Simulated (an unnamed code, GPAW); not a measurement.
# Optical response of a layer of PtSeS (model structure)

Wanted: the polarisability per area and the absorbance of a PtSeS (model structure) sheet. The cell was made here by substitution or stacking, whether or not such a phase is known. The cell is first relaxed with the unnamed code.

Program: GPAW 26.7.0. Level of theory: DFT, LDA, plane-wave PAW (GPAW data sets), scalar-relativistic, RPA, optical limit. Results are calculated unless marked as measured.

## (1) Set-up

The cell holds 3 atoms: 1 Pt, 1 Se and 1 S. Its edges and angles: a = 3.590 Å, b = 3.590 Å, c = 28.680 Å, α = 90.0°, β = 90.0°, γ = 120.0°. The Se of the upper face replaced by S in a single layer of PtSe2. Vacuum lies along c. The height across the vacuum is the one that the program set for its solve, not the one typed.

## (2) Relaxation

Spectra hang on bond lengths, so the cell is first brought to its minimum.

This step: DFT, LDA, plane-wave PAW, default files, scalar-relativistic, relaxation (unnamed code).

input.yaml

```yaml
crystal:
  lattice:
    - [3.59029255, 0.0, 0.0]
    - [-1.79514628, 3.10928455, 0.0]
    - [0.0, 0.0, 18.531]
  atoms:
    - { symbol: Pt, position: [0.33333333, 0.66666667, 0.5] }
    - { symbol: Se, position: [0.66666667, 0.33333333, 0.43416097] }
    - { symbol: S, position: [0.0, 0.0, 0.56583903] }
  periodic: [true, true, false]
kpoints:
  mp_grid: { grid: [7, 7, 1] }
scf:
  occupations: { method: fermi_dirac, width: 0.05 }
hamiltonian:
  xc: lda
output:
  forces: true
  stress: true
  write_density: true
  write_potential: true
  elf: true
  volumetric_format: npy
relax:
  f_tol: 0.02
  max_steps: 50
  cell: {}
```

Command:

```console
> dft run input.yaml --threads 1 --pin off --max-ram 4096MiB --backend cpu --events-out ev --progress --plain --runs-dir out
```

Numbers of over 12 decimals in the logs are rounded to 6 here.

Log:

```text
Warning: crystal.periodic: the lattice vector that does not repeat stood 0.000° off the slab's normal, 18.531 Å along it as the deck builds it. The run solves the slab on a vector along the normal, 28.680 Å long, with every atom where it was (on the deck's vector they left 16.09 Å outside them, and the widest stretch free of ions among them is 1.22 Å). A fractional position that the run reports is one of the run's ce [...]
crystal.periodic: the lattice vector that does not repeat stood 0.000° off the slab's normal, 18.531 Å along it as the deck builds it. The run solves the slab on a vector along the normal, 28.680 Å long, with every atom where it was (on the deck's vector they left 16.09 Å outside them, and the widest stretch free of ions among them is 1.22 Å). A fractional position that the run reports is one of the run's cell, which [...]
Engine: dft, aarch64-unknown-linux-gnu
Pseudopotentials: kind: paw
Pseudopotential: Pt, paw, valence charge 18, recommended cutoff 420 eV (normal), Pt.paw
Pseudopotential: Se, paw, valence charge 16, recommended cutoff 420 eV (normal), Se.paw
Pseudopotential: S, paw, valence charge 6, recommended cutoff 420 eV (normal), S.paw
Functional definition: SPW92
  exchange = slater_x
  correlation = pw_c
Crystal: 3 atoms, lattice volume = 320.165 Å³
Basis set: ecut = 420 eV, 6173 PW (Γ)
Bands: 24, of which v1, the nominal top of the filled ones, is band 20 counted from 1 (19 counted from 0)
Symmetry: 6 space group operations
Space group: P3m1 (ITA 156), of the structure as read, at distance tolerance 6.8e-5 Å
k-points: 8 of 49 (time reversal used)
Non-local potential: Pt, projectors of the file, l = 0: 3, l = 1: 2, l = 2: 2, l = 3: 1
Non-local potential: Se, projectors of the file, l = 0: 2, l = 1: 2, l = 2: 3, l = 3: 1
Non-local potential: S, projectors of the file, l = 0: 2, l = 1: 2, l = 2: 2
PAW form: soft (Blöchl's): semilocal exchange-correlation on the pseudo side does not see the compensation charge
PAW frozen core: Pt, regenerated for the run's functional, and the local potential with it (the file was generated under x = pbe(κ = 0.804, μ = 0.219515), c = pbe(β = 0.066725))
PAW frozen core: Se, regenerated for the run's functional, and the local potential with it (the file was generated under x = pbe(κ = 0.804, μ = 0.219515), c = pbe(β = 0.066725))
PAW frozen core: S, regenerated for the run's functional, and the local potential with it (the file was generated under x = pbe(κ = 0.804, μ = 0.219515), c = pbe(β = 0.066725))
PAW one-centre angular grid: Pt, 590 points (default); XC on 64 Gauss nodes
PAW one-centre angular grid: Se, 590 points (default); XC on 64 Gauss nodes
PAW one-centre angular grid: S, 110 points (default); XC on 64 Gauss nodes
Initial density: superposition of atomic densities (neutral atoms: chi_scale 0, normalization atom), corrected by the library's trained network
Initial wavefunctions: pseudopotential atomic-orbital guess
Functional: x = slater, c = lda
SCF iter   1: F=—  HF=-18498.728225 eV  |F-HF|=—  |Δ(HF+E_count)|=         —  Δρ=2.74e-3  dr2=3.75e-2  ethr=1.77e-3  ⟨swp⟩=13.0  Hψ=1491  notcnv=0
preconditioner: auto → none  [insulator: Δε(μ)=1.702 eV  Ē_g=9.370 eV  σ=0.050 eV  W_gap=1.00  n_scr=16 (ndim 8)  ℏωp=9.7 eV  f_vac=0.787  D(μ)=0.00/eV (n_scr^D=0)  ε∞_Penn≈2.1]
SCF iter   2: F=—  HF=-18498.759229 eV  |F-HF|=—  |Δ(HF+E_count)|=   3.10e-2  Δρ=3.57e-3  dr2=3.89e-1  ethr=9.37e-5  ⟨swp⟩=4.2  Hψ=506  notcnv=0
SCF iter   3: F=—  HF=-18498.728172 eV  |F-HF|=—  |Δ(HF+E_count)|=   3.11e-2  Δρ=1.65e-3  dr2=5.65e-2  ethr=9.37e-5  ⟨swp⟩=4.5  Hψ=395  notcnv=0
SCF iter   4: F=—  HF=-18498.723008 eV  |F-HF|=—  |Δ(HF+E_count)|=   5.16e-3  Δρ=7.66e-4  dr2=2.77e-3  ethr=9.37e-5  ⟨swp⟩=2.4  Hψ=269  notcnv=0
SCF iter   5: F=—  HF=-18498.723087 eV  |F-HF|=—  |Δ(HF+E_count)|=   7.86e-5  Δρ=2.85e-4  dr2=1.55e-4  ethr=6.94e-6  ⟨swp⟩=3.0  Hψ=354  notcnv=0
SCF iter   6: F=—  HF=-18498.723118 eV  |F-HF|=—  |Δ(HF+E_count)|=   3.15e-5  Δρ=7.63e-5  dr2=1.91e-5  ethr=3.88e-7  ⟨swp⟩=3.1  Hψ=402  notcnv=0
SCF iter   7: F=—  HF=-18498.723249 eV  |F-HF|=—  |Δ(HF+E_count)|=   1.30e-4  Δρ=2.74e-5  dr2=2.44e-6  ethr=4.78e-8  ⟨swp⟩=2.5  Hψ=358  notcnv=0
SCF iter   8: F=—  HF=-18498.723249 eV  |F-HF|=—  |Δ(HF+E_count)|=   2.48e-7  Δρ=7.03e-6  dr2=1.06e-7  ethr=2.50e-10  ⟨swp⟩=14.1  Hψ=2099  notcnv=0
SCF iter   9: F=-18498.723249 eV  HF=-18498.723249 eV  |F-HF|=1.58e-9  |Δ(HF+E_count)|=   7.78e-8  Δρ=1.89e-6  dr2=1.10e-8  ethr=2.50e-10  ⟨swp⟩=13.0  Hψ=1607  notcnv=0
SCF 1 converged in 9 iterations: F = -18498.723249 eV  dr2 = 1.10e-8
  greatest PAW one-centre occupation: 1.000 electrons in one spin orbital (limit 2), on the Se atom at site 1 (counted from 0), in its partial waves of l = 2
relax step   1: F+E_penalty+E_count = -18498.72324897 eV  Δ(F+E_penalty+E_count) = +0.000e0 eV  max|allowed force component| = 1.352e0 eV/Å  Δτ_max = 0.0000 Å  P = +1.852 N/m  Ω = 320.165 Å³  fix = [c, alpha, beta]  reactions: c +0.000 N/m  (9 SCF iters, dr2 threshold 1.00e-7 eV, accepted)
Crystal: 3 atoms, lattice volume = 320.456 Å³
Basis set: ecut = 420 eV, 6191 PW (Γ)
Initial density: handed on by an earlier stage of this run
Initial wavefunctions: those handed on with the density
iter 1 solved again at ethr=6.15e-5 eV; its pass at ethr=3.10e-3 eV (dr2=2.46e-2 eV) is discarded
SCF iter   1: F=—  HF=-18498.783201 eV  |F-HF|=—  |Δ(HF+E_count)|=         —  Δρ=4.79e-3  dr2=2.35e-2  ethr=6.15e-5  ⟨swp⟩=3.0  Hψ=1360  notcnv=0
preconditioner: auto → none  [insulator: Δε(μ)=1.572 eV  Ē_g=9.124 eV  σ=0.050 eV  W_gap=1.00  n_scr=16 (ndim 8)  ℏωp=9.7 eV  f_vac=0.782  D(μ)=0.00/eV (n_scr^D=0)  ε∞_Penn≈2.1]
SCF iter   2: F=—  HF=-18498.789054 eV  |F-HF|=—  |Δ(HF+E_count)|=   5.85e-3  Δρ=3.13e-3  dr2=1.28e-1  ethr=5.87e-5  ⟨swp⟩=3.4  Hψ=330  notcnv=0  recentre
SCF iter   3: F=—  HF=-18498.783843 eV  |F-HF|=—  |Δ(HF+E_count)|=   5.21e-3  Δρ=3.39e-3  dr2=6.04e-2  ethr=5.87e-5  ⟨swp⟩=4.4  Hψ=441  notcnv=0
SCF iter   4: F=—  HF=-18498.778240 eV  |F-HF|=—  |Δ(HF+E_count)|=   5.60e-3  Δρ=1.95e-3  dr2=2.34e-3  ethr=5.87e-5  ⟨swp⟩=2.5  Hψ=286  notcnv=0  defer=1
SCF iter   5: F=—  HF=-18498.778219 eV  |F-HF|=—  |Δ(HF+E_count)|=   2.08e-5  Δρ=3.80e-4  dr2=5.24e-4  ethr=5.84e-6  ⟨swp⟩=3.6  Hψ=445  notcnv=0
SCF iter   6: F=—  HF=-18498.778215 eV  |F-HF|=—  |Δ(HF+E_count)|=   4.18e-6  Δρ=2.82e-4  dr2=6.91e-4  ethr=1.31e-6  ⟨swp⟩=3.0  Hψ=419  notcnv=0
SCF iter   7: F=—  HF=-18498.778119 eV  |F-HF|=—  |Δ(HF+E_count)|=   9.59e-5  Δρ=1.08e-4  dr2=1.21e-4  ethr=1.31e-6  ⟨swp⟩=2.2  Hψ=264  notcnv=0
[...]
Crystal: 3 atoms, lattice volume = 320.464 Å³
iter 1 solved again at ethr=3.85e-6 eV; its pass at ethr=3.10e-3 eV (dr2=1.54e-3 eV) is discarded
SCF iter   1: F=—  HF=-18498.784714 eV  |F-HF|=—  |Δ(HF+E_count)|=         —  Δρ=8.34e-4  dr2=1.52e-3  ethr=3.85e-6  ⟨swp⟩=3.4  Hψ=1309  notcnv=0
preconditioner: auto → none  [insulator: Δε(μ)=1.610 eV  Ē_g=9.215 eV  σ=0.050 eV  W_gap=1.00  n_scr=16 (ndim 8)  ℏωp=9.7 eV  f_vac=0.785  D(μ)=0.00/eV (n_scr^D=0)  ε∞_Penn≈2.1]
SCF iter   2: F=—  HF=-18498.784997 eV  |F-HF|=—  |Δ(HF+E_count)|=   2.83e-4  Δρ=6.62e-4  dr2=7.02e-3  ethr=3.80e-6  ⟨swp⟩=2.4  Hψ=302  notcnv=0  recentre
SCF iter   3: F=—  HF=-18498.784673 eV  |F-HF|=—  |Δ(HF+E_count)|=   3.24e-4  Δρ=5.90e-4  dr2=3.28e-3  ethr=3.80e-6  ⟨swp⟩=2.8  Hψ=321  notcnv=0
SCF iter   4: F=—  HF=-18498.784358 eV  |F-HF|=—  |Δ(HF+E_count)|=   3.15e-4  Δρ=3.00e-4  dr2=1.44e-4  ethr=3.80e-6  ⟨swp⟩=2.2  Hψ=232  notcnv=0
SCF iter   5: F=—  HF=-18498.784455 eV  |F-HF|=—  |Δ(HF+E_count)|=   9.71e-5  Δρ=8.15e-5  dr2=1.60e-5  ethr=3.61e-7  ⟨swp⟩=3.4  Hψ=391  notcnv=0
SCF iter   6: F=—  HF=-18498.784453 eV  |F-HF|=—  |Δ(HF+E_count)|=   1.31e-6  Δρ=3.62e-5  dr2=1.06e-5  ethr=4.01e-8  ⟨swp⟩=3.0  Hψ=408  notcnv=0
SCF iter   7: F=—  HF=-18498.784452 eV  |F-HF|=—  |Δ(HF+E_count)|=   1.13e-6  Δρ=1.62e-5  dr2=2.07e-6  ethr=2.66e-8  ⟨swp⟩=1.6  Hψ=234  notcnv=0
SCF iter   8: F=-18498.784452 eV  HF=-18498.784452 eV  |F-HF|=3.97e-8  |Δ(HF+E_count)|=   1.17e-7  Δρ=3.12e-6  dr2=4.75e-8  ethr=7.50e-10  ⟨swp⟩=13.6  Hψ=2059  notcnv=0
SCF 3 converged in 8 iterations: F = -18498.784452 eV  dr2 = 4.75e-8
relax step   3: F+E_penalty+E_count = -18498.78445219 eV  Δ(F+E_penalty+E_count) = -6.228e-3 eV  max|allowed force component| = 1.327e-1 eV/Å  Δτ_max = 0.0265 Å  P = +0.083 N/m  Ω = 320.464 Å³  energy of the carried Pulay correction = -1.173e-5 eV  fix = [c, alpha, beta]  reactions: c +0.000 N/m  (8 SCF iters, dr2 threshold 3.00e-7 eV, accepted)
[...]
relax step   4: F+E_penalty+E_count = -18498.78517471 eV  Δ(F+E_penalty+E_count) = -7.225e-4 eV  max|allowed force component| = 6.973e-3 eV/Å  Δτ_max = 0.0075 Å  P = +0.004 N/m  Ω = 320.092 Å³  energy of the carried Pulay correction = +2.853e-6 eV  fix = [c, alpha, beta]  reactions: c +0.000 N/m  (6 SCF iters, dr2 threshold 3.00e-7 eV, accepted)
Initial wavefunctions: pseudopotential atomic-orbital guess (no wavefunctions were taken with the density)
iter 1 solved again at ethr=4.82e-7 eV; its pass at ethr=3.10e-3 eV (dr2=1.93e-4 eV) is discarded
SCF iter   1: F=—  HF=-18498.785045 eV  |F-HF|=—  |Δ(HF+E_count)|=         —  Δρ=7.83e-6  dr2=9.08e-8  ethr=4.82e-7  ⟨swp⟩=5.8  Hψ=2228  notcnv=0
eigensolver tolerance schedule: the retry pair's looser diagonalisation over-reported the residual by 2121.21 of it (diagonalisation noise at 0.49 of the residual, at the tolerance the schedule requests for it); recorded, not acted on — ethr = c·dr2/N_el stays at c = 1.0e-1
SCF iter   2: F=—  HF=-18498.785172 eV  |F-HF|=—  |Δ(HF+E_count)|=   1.28e-4  Δρ=5.15e-6  dr2=5.92e-7  ethr=2.27e-10  ⟨swp⟩=5.0  Hψ=651  notcnv=0
SCF iter   3: F=—  HF=-18498.785172 eV  |F-HF|=—  |Δ(HF+E_count)|=   9.34e-9  Δρ=5.20e-6  dr2=7.10e-7  ethr=2.27e-10  ⟨swp⟩=3.4  Hψ=363  notcnv=0
SCF iter   4: F=—  HF=-18498.785172 eV  |F-HF|=—  |Δ(HF+E_count)|=   5.30e-8  Δρ=2.09e-6  dr2=7.34e-8  ethr=2.27e-10  ⟨swp⟩=2.5  Hψ=243  notcnv=0
SCF iter   5: F=—  HF=-18498.785172 eV  |F-HF|=—  |Δ(HF+E_count)|=   5.53e-9  Δρ=6.53e-7  dr2=4.14e-9  ethr=1.83e-10  ⟨swp⟩=1.6  Hψ=233  notcnv=0
SCF iter   6: F=—  HF=-18498.785172 eV  |F-HF|=—  |Δ(HF+E_count)|=  1.09e-10  Δρ=2.03e-7  dr2=1.31e-10  ethr=1.03e-11  ⟨swp⟩=3.0  Hψ=337  notcnv=0
SCF iter   7: F=-18498.785172 eV  HF=-18498.785172 eV  |F-HF|=1.09e-11  |Δ(HF+E_count)|=  3.64e-12  Δρ=8.94e-8  dr2=8.32e-12  ethr=1.00e-12  ⟨swp⟩=12.4  Hψ=1572  notcnv=0
SCF 5 converged in 7 iterations: F = -18498.785172 eV  dr2 = 8.32e-12
relax step   5: F+E_penalty+E_count = -18498.78517228 eV  Δ(F+E_penalty+E_count) = +2.431e-6 eV  max|allowed force component| = 7.167e-3 eV/Å  Δτ_max = 0.0000 Å  P = +0.003 N/m  Ω = 320.092 Å³  fix = [c, alpha, beta]  reactions: c +0.000 N/m  stress off target by 3.07e-3 N/m on what of the cell is left free  SCF on the basis re-selected at this cell (its energy is not comparable with the rows above)  (7 SCF iters)
basis re-selected at this cell: Δ(F+E_penalty+E_count) = +2.431e-6 eV, ΔP = -0.001 N/m vs the last step (what re-selecting the basis moved, of the pressure what is left beyond the Pulay correction that the steps carried, after the strain that the cell walked since its last selection, with what the two solves' SCF thresholds leave and, on support functions, any second-order correction that the steps lacked; it is no m [...]
WARN: The output density's exchange-correlation potential varies sharply where the density is thin. Do not read a vacuum level from v_tot or v_xc, or from such a field of the output density. On a cell that repeats whose density bears no net charge and no dipole along the vacuum's axis use v_es (v_loc + v_h of the components); under efield.dipole_correction with no amplitude use v_es + v_field, which holds any externa [...]
SCF converged after 7 iterations
Free energy (F): -18498.785172 eV
Harris-Foulkes:  -18498.785172 eV  (|F-HF|=1.09e-11)
Internal energy: -18498.785172 eV  (E = F + TS)
E sigma→0 (E₀):  -18498.785172 eV
Entropy (-TS):   -0.000000 eV (-0.000 meV/atom)
Fermi energy:    -5.345513 eV
--- Per-component energies (eV) ---
  E_band       = -1345.370080
  E_kinetic    = 865.230514
  E_local      = -82470.141156  (includes V_loc(G=0)·N_el)
  E_nonlocal   = -353.210863
  E_hartree    = 40594.926785
  E_xc         = -460.505955
  E_vxc        = -489.336734  (∫ρ·V_xc dr)
  E_paw        = -11573.644290  (= ΣΔE_a)
  E_vpaw       = -87.764881  (= ΣTr[D̂ρ^β])
  E_aug_tail   = -0.000434  (compensation charges beyond the density's cutoff)
  E_ewald      = 34895.725798
  E_core_change = 2.834429  (= ΣΔE_core)
  E_smearing   = -0.000000  (= −TS)
  E_closure    = -0.000000  (closes the sum)
  Σ components = -18498.785172   (vs F -18498.785172, Δ=0.00e0)
--- Forces (eV/Å), atoms counted from 1 ---
  atom   1  Pt    -0.00000000    -0.00000000    -0.00684173
  atom   2  Se    -0.00000000     0.00000000     0.00355663
  atom   3  S      0.00000000    -0.00000000     0.00425966
  max |Σ_I F_I| component: 9.75e-4 eV/Å
--- 2D stress c σ (N/m, compression-positive) ---
        0.003065      -0.000000       0.000000
       -0.000000       0.003065       0.000000
        0.000000       0.000000       0.000000
  P = ½ c Tr σ = 0.0031 N/m
--- Band table (eV; the first three rows and the last of 8) ---
  k-point 0: bands = [... 16 lower, -7.4133, -6.8218, -6.3161, -6.3161, -2.9435, -2.9435, -1.3463, -0.6057]
  k-point 1: bands = [... 16 lower, -7.9915, -6.6923, -6.2989, -6.1825, -4.1156, -3.2549, -0.7780, 0.0067]
  k-point 2: bands = [... 16 lower, -8.5074, -7.0980, -6.7773, -6.4936, -4.5133, -3.4163, -0.6485, 0.3176]
  k-point 7: bands = [... 16 lower, -8.8332, -8.3828, -7.4501, -6.7546, -4.5327, -3.8188, 0.2477, 1.5191]
  the weakly bound empty levels are not read free of the cell's end (no_gap_told)
--- Relaxed structure (4 steps of the walk, 4 accepted, 1 SCFs on fresh bases) ---
  F+E_penalty+E_count = -18498.78517228 eV   max|allowed force component| = 7.167e-3 eV/Å   (the final SCF, on the basis selected at the relaxed cell)
  cell:  # Å, volume = 320.0917 Å³
    - [3.589884, 2.8864228111089084e-9, 0]
    - [-1.794942, 3.108931, 0]
    - [0, 0, 28.680252]
  atoms:
    - { symbol: Pt, position: [0.333333, 0.666667, 0.324643] }
    - { symbol: Se, position: [0.666667, 0.333333, 0.278516] }
    - { symbol: S, position: [0, 0, 0.366028] }
```

It took 32 s on 1 thread of Arm Neoverse V2, shared host; peak memory 0.43 GiB.

With the open boundary the program solves in a cell lengthened to 28.7 Å along the normal; volumes below are of that cell.

Step by step:

```csv
step,energy less that of the first step (eV),largest force component (eV/Å),volume (Å³)
1,0.0000,1.3523,320.16
2,-0.0550,0.3636,320.46
3,-0.0612,0.1327,320.46
4,-0.0619,0.0070,320.09
5*,-0.0619,0.0072,320.09
```

Relaxation steps marked * repeat the geometry before them on a plane-wave basis chosen anew for their cell, so energy and pressure can jump there.

The run keeps the 6 symmetry operations that it works with, so distortions that break them were not tested.

```csv
cell as run,before,after,change
a (Å),3.590,3.590,-0.0 %
b (Å),3.590,3.590,-0.0 %
```

The atoms that moved most (Å, along periodic axes as changes of fractional coordinates times the final cell, across vacuum about the mean position):

```csv
atom,dx,dy,dz,length
Se2,0.000,0.000,-0.058,0.058
Pt1,0.000,0.000,0.045,0.045
S3,0.000,0.000,0.012,0.012
```

The relaxed structure:

```
Pt Se S
1.0
     3.58988    0.00000    0.00000
    -1.79494    3.10893    0.00000
     0.00000    0.00000   28.68025
Pt Se S
1 1 1
Direct
  0.33333 0.66667 0.32464
  0.66667 0.33333 0.27852
  0.00000 0.00000 0.36603
```

The relaxation ends with a largest force component of 0.0072 eV/Å.

[end of part 1 of 2]

[Machine, clock and banner lines and Python warnings are left out of the logs.]

[Logs are printed without paths, hosts, clocks, repeated set-up lines and the standing remarks that a program may print on its own settings, such as how far it seeks lower states.]

[Hosts, paths, dates, database ids (printed as entryN), source tags and the programs' standing remarks are cut or masked in the printed files.]
